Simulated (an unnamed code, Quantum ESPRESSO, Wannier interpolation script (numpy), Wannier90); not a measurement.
# Do two codes agree on the Hall response of HfPd?, part 2 of 2

The same cell of HfPd goes through two programs. Which numbers are robust?

unnamed code, and Quantum ESPRESSO with Wannier90; PBE, plane waves, spinors with spin–orbit coupling; Wannier interpolation.

So far. Step 4 (Sums over the zone): On the meshes from coarse to fine the spin Hall component z:xy at 300 K reads 342, 339 and 341 (hbar/e) S/cm. The last step changes it by under 1 %, so at the Fermi energy the sum has settled for this model. Step 5 (Self-consistent run, Quantum ESPRESSO): The run, held to time reversal, converged; its Fermi energy lies at 17.90 eV on this program's zero.

In doubt: a PseudoDojo file used here is known to give poor structures and forces (step 9), which bears on pressures, cells, forces and phonons.

### Step 9. Berry-phase sums

Level of this step: Wannier interpolation of PBE plane-wave DFT on spinors with spin-orbit coupling, PseudoDojo norm-conserving fully relativistic potentials; rigid bands, intrinsic parts (Wannier interpolation script (numpy)).

The same sums are made on Wannier90's model.

A script takes Wannier90's subspace and gauge as they are, with no iterations of its own, and reads the exact spin matrices. Pairs of states closer than 0.02 eV are damped in the spin and orbital sums (the key broadening serves the optics alone). Meshes are rounded to multiples of the Wannier mesh, and the results are averaged over the point group, which imposes its zeros and equalities. The key l_leaves_out drops the listed p shells from the orbital operator. 

berry.in

```
seed = w
model = wannier90
reduce_mesh = true
fermi_energy = 17.89669
temperature = 300
threads = 4
electrons = 14
meshes = 28 28 28  64 64 64  96 96 96
outer_window = 9.65 56.3
frozen_window = 9.65 20.9
l_leaves_out = 2 5  # p shells of the metals
broadening = 0.1
```

The run is started by

```console
$ python berry.py berry.in
```

Log:

```text
Wannier interpolation of Berry-phase quantities

 bands 74, functions 36, k-points 64 (4 4 4), neighbours 6
 states in the outer window: 66 to 72; frozen: 16 to 22
 subspace: Omega_I = 32.0521 A^2 [...]; least singular value of the projections 5.69e-02; [...]; share on the trial orbitals 0.9732
 total spread 55.0102 A^2
   n      centre (A)                     spread (A^2)
   1    0.0000    0.0000    0.0000     2.3393
   2    0.0000    0.0000    0.0000     2.3393
   3    0.0000    0.0000    0.0000     2.4744
   4    0.0000    0.0000    0.0000     2.4744
   5    0.0000    0.0000    0.0000     2.4745
   6    0.0000    0.0000    0.0000     2.4745
[...]
sums are averaged over 96 operations of the point group (48 with time reversal)
 Fermi level of the model for 14 electrons at 300 K: 17.9153 eV (+19 meV from the typed one)
 model ready after 5 s

 anomalous Hall conductivity at the Fermi level (S/cm)
   mesh            T = 0: yz          zx          xy    |  T: yz          zx          xy       seconds   points summed
   28   28   28          0.0         0.0         0.0  |         0.0         0.0         0.0      12.1     21952
   64   64   64          0.0         0.0         0.0  |         0.0         0.0         0.0       5.9     10560
   96   96   96          0.0         0.0         0.0  |         0.0         0.0         0.0      16.2     29120
 mesh 28 28 28: spin Hall z:xy x:yz y:zx     326.8     326.8     326.8; orbital    3213.6    3213.6    3213.6; Nernst   0.000   0.000   0.000
 mesh 64 64 64: spin Hall z:xy x:yz y:zx     328.3     328.3     328.3; orbital    3213.6    3213.6    3213.6; Nernst   0.000   0.000   0.000
 mesh 96 96 96: spin Hall z:xy x:yz y:zx     328.9     328.9     328.9; orbital    3212.8    3212.8    3212.8; Nernst   0.000   0.000   0.000
 largest part removed by the averaging on the shifted mesh 28 28 28 (noise of model and mesh): ahc 0, shc 8, ohc 28

 at the Fermi level, T = 300 K: states below 14.000, density of states 1.767 /eV a cell
[...]
plasma energies xx yy zz (eV):    6.142    6.142    6.142
[...]
spin Hall conductivity ((hbar/e) S/cm); rows current, columns field
   x         0.0        0.0        0.0
             0.0        0.0      328.9
             0.0     -328.9        0.0
   y         0.0        0.0     -328.9
             0.0        0.0        0.0
           328.9        0.0        0.0
   z         0.0      328.9        0.0
          -328.9        0.0        0.0
             0.0        0.0        0.0
 orbital (atom-centred) Hall conductivity ((hbar/e) S/cm); rows current, columns field
   x         0.0        0.0        0.0
             0.0        0.0     3212.8
             0.0    -3212.8        0.0
   y         0.0        0.0    -3212.8
             0.0        0.0        0.0
          3212.8        0.0        0.0
   z         0.0     3212.8        0.0
         -3212.8        0.0        0.0
             0.0        0.0        0.0
[...]
done after 39 s
```

Elapsed: 40 s, on 4 threads of AMD EPYC 7B13 (Zen 3), shared host; peak memory 0.36 GiB; 2.5 min of CPU time.

The model follows the run's bands within 1.5 eV of the Fermi energy to 23 meV r.m.s. and 94 meV at worst, inside the 50 and 400 meV that were set as limits.

On the meshes from coarse to fine the spin Hall component z:xy at 300 K reads 327, 328 and 329 (hbar/e) S/cm. The last step changes it by under 1 %, so at the Fermi energy the sum has settled for this model.

### Step 10. Side by side

Potentials: PAW in the unnamed code, norm-conserving in Quantum ESPRESSO. Cutoffs 420 and 952.4 eV, self-consistent meshes 6×6×6 and 6×6×6, smearing 0.05 and 0.05 eV.

| quantity | unnamed code | Quantum ESPRESSO |
| --- | --- | --- |
| spin Hall conductivity ((hbar/e) S/cm) | 341 | 329 |
| miss along the path near the Fermi energy, r.m.s. (eV) | 0.02948 | 0.0232 |

The runs together, line z:xy. Table of spin Hall conductivity, z:xy by shift of the Fermi energy, zero at the neutral filling; values in (hbar/e) S/cm:

| shift of the Fermi energy (eV) | unnamed code | Quantum ESPRESSO |
| --- | --- | --- |
| -1.50 | 973 | 956 |
| -1.40 | 856 | 853 |
| -1.35 | 704 | 702 |
| -1.25 | 487 | 486 |
| -1.20 | 427 | 426 |
| -1.10 | 332 | 330 |
| -1.00 | 280 | 280 |
| -0.95 | 269 | 269 |
| -0.85 | 268 | 270 |
| -0.75 | 287 | 293 |
| -0.70 | 304 | 310 |
| -0.60 | 343 | 350 |
| -0.55 | 362 | 368 |
| -0.45 | 391 | 396 |
| -0.35 | 404 | 408 |
| -0.30 | 406 | 410 |
| -0.20 | 403 | 404 |
| -0.10 | 382 | 374 |
| -0.05 | 364 | 354 |
| 0.00 | 341 | 329 |
| 0.05 | 314 | 300 |
| 0.10 | 282 | 267 |
| 0.20 | 210 | 194 |
| 0.30 | 128 | 115 |
| 0.35 | 82.9 | 72.3 |
| 0.45 | -32.9 | -36 |
| 0.55 | -247 | -242 |
| 0.60 | -370 | -376 |
| 0.70 | -529 | -512 |
| 0.75 | -572 | -550 |
| 0.85 | -598 | -573 |
| 0.95 | -567 | -546 |
| 1.00 | -518 | -500 |
| 1.10 | -417 | -410 |
| 1.20 | -456 | -451 |
| 1.25 | -521 | -516 |
| 1.35 | -628 | -620 |
| 1.40 | -673 | -662 |
| 1.50 | -805 | -788 |

### Step 11. Size in conductance quanta

The volume an atom is 18.06 Å³, and its cube root, d = 2.62 Å, serves as a length scale. One conductance quantum over that length gives (e²/h)/d = 3.874×10⁻⁵ S / 2.62×10⁻⁸ cm = 1479 S/cm. The computed 329 (ħ/e) × S/cm is 0.22 of that. For a sample with a resistivity of 50 μΩ cm (σ = 2×10⁴ S/cm, a value assumed for the example) the spin Hall angle, θ = (2e/ħ) σ_s/σ, would be 2 × 329/20000 = 3.3 %; authors who leave out the factor 2 quote half of that.

### Step 12. What came out

| Property | Result |
| --- | --- |
| spin Hall conductivity, the unnamed code | 341 (hbar/e) S/cm |
| spin Hall conductivity, Quantum ESPRESSO | 329 (hbar/e) S/cm |

**Reading.** The spin Hall conductivities, 341 and 329, differ by 3.5 % of the larger. Along the transition series the intrinsic spin Hall conductivity tends to be negative up to about seven s and d electrons an atom and positive beyond, following the sign of L·S. This crystal has 7, near the change of sign. Over the scan the two curves (z:xy) lie furthest apart at a shift of 0.85 eV (-598 against -573), which is 2.5 % of the larger curve's peak. Both models are summed by one script on like meshes, so this tests the states and the Wannier functions, not the sum. The spin operators differ too: projected for the unnamed code, exact for Quantum ESPRESSO. postw90, at 0 K, on coarse meshes and at the typed Fermi energy, gives a spin Hall component z:xy of 402 on 20×20×20; sums at 0 K on such meshes scatter, so these are rough checks. The orbital Hall values in the logs, 2880 and 3213, use the same shells but different trial orbitals. Only the intrinsic part is computed; wherever there are carriers, scattering adds side-jump and skew parts of either sign. The cell comes from a database of computed structures and need not be a phase that has been made.

[Logs and program files are shortened in this print: banners, set-up blocks, solver, clock and traceback lines can be left out without a mark of their own.]

[Logs are printed without paths, hosts, clocks, repeated set-up lines and the standing remarks that a program may print on its own settings, such as how far it seeks lower states.]

[Hosts, paths, dates, database ids (printed as entryN), source tags and the programs' standing remarks are cut or masked in the printed files.]

[Where a cell is said to come from a database of computed structures, the database is the Materials Project.]

[Lattice constants of own cells that a recipe calls measured were typed without a cited source.]

[This study's Quantum ESPRESSO runs used version 7.5.]
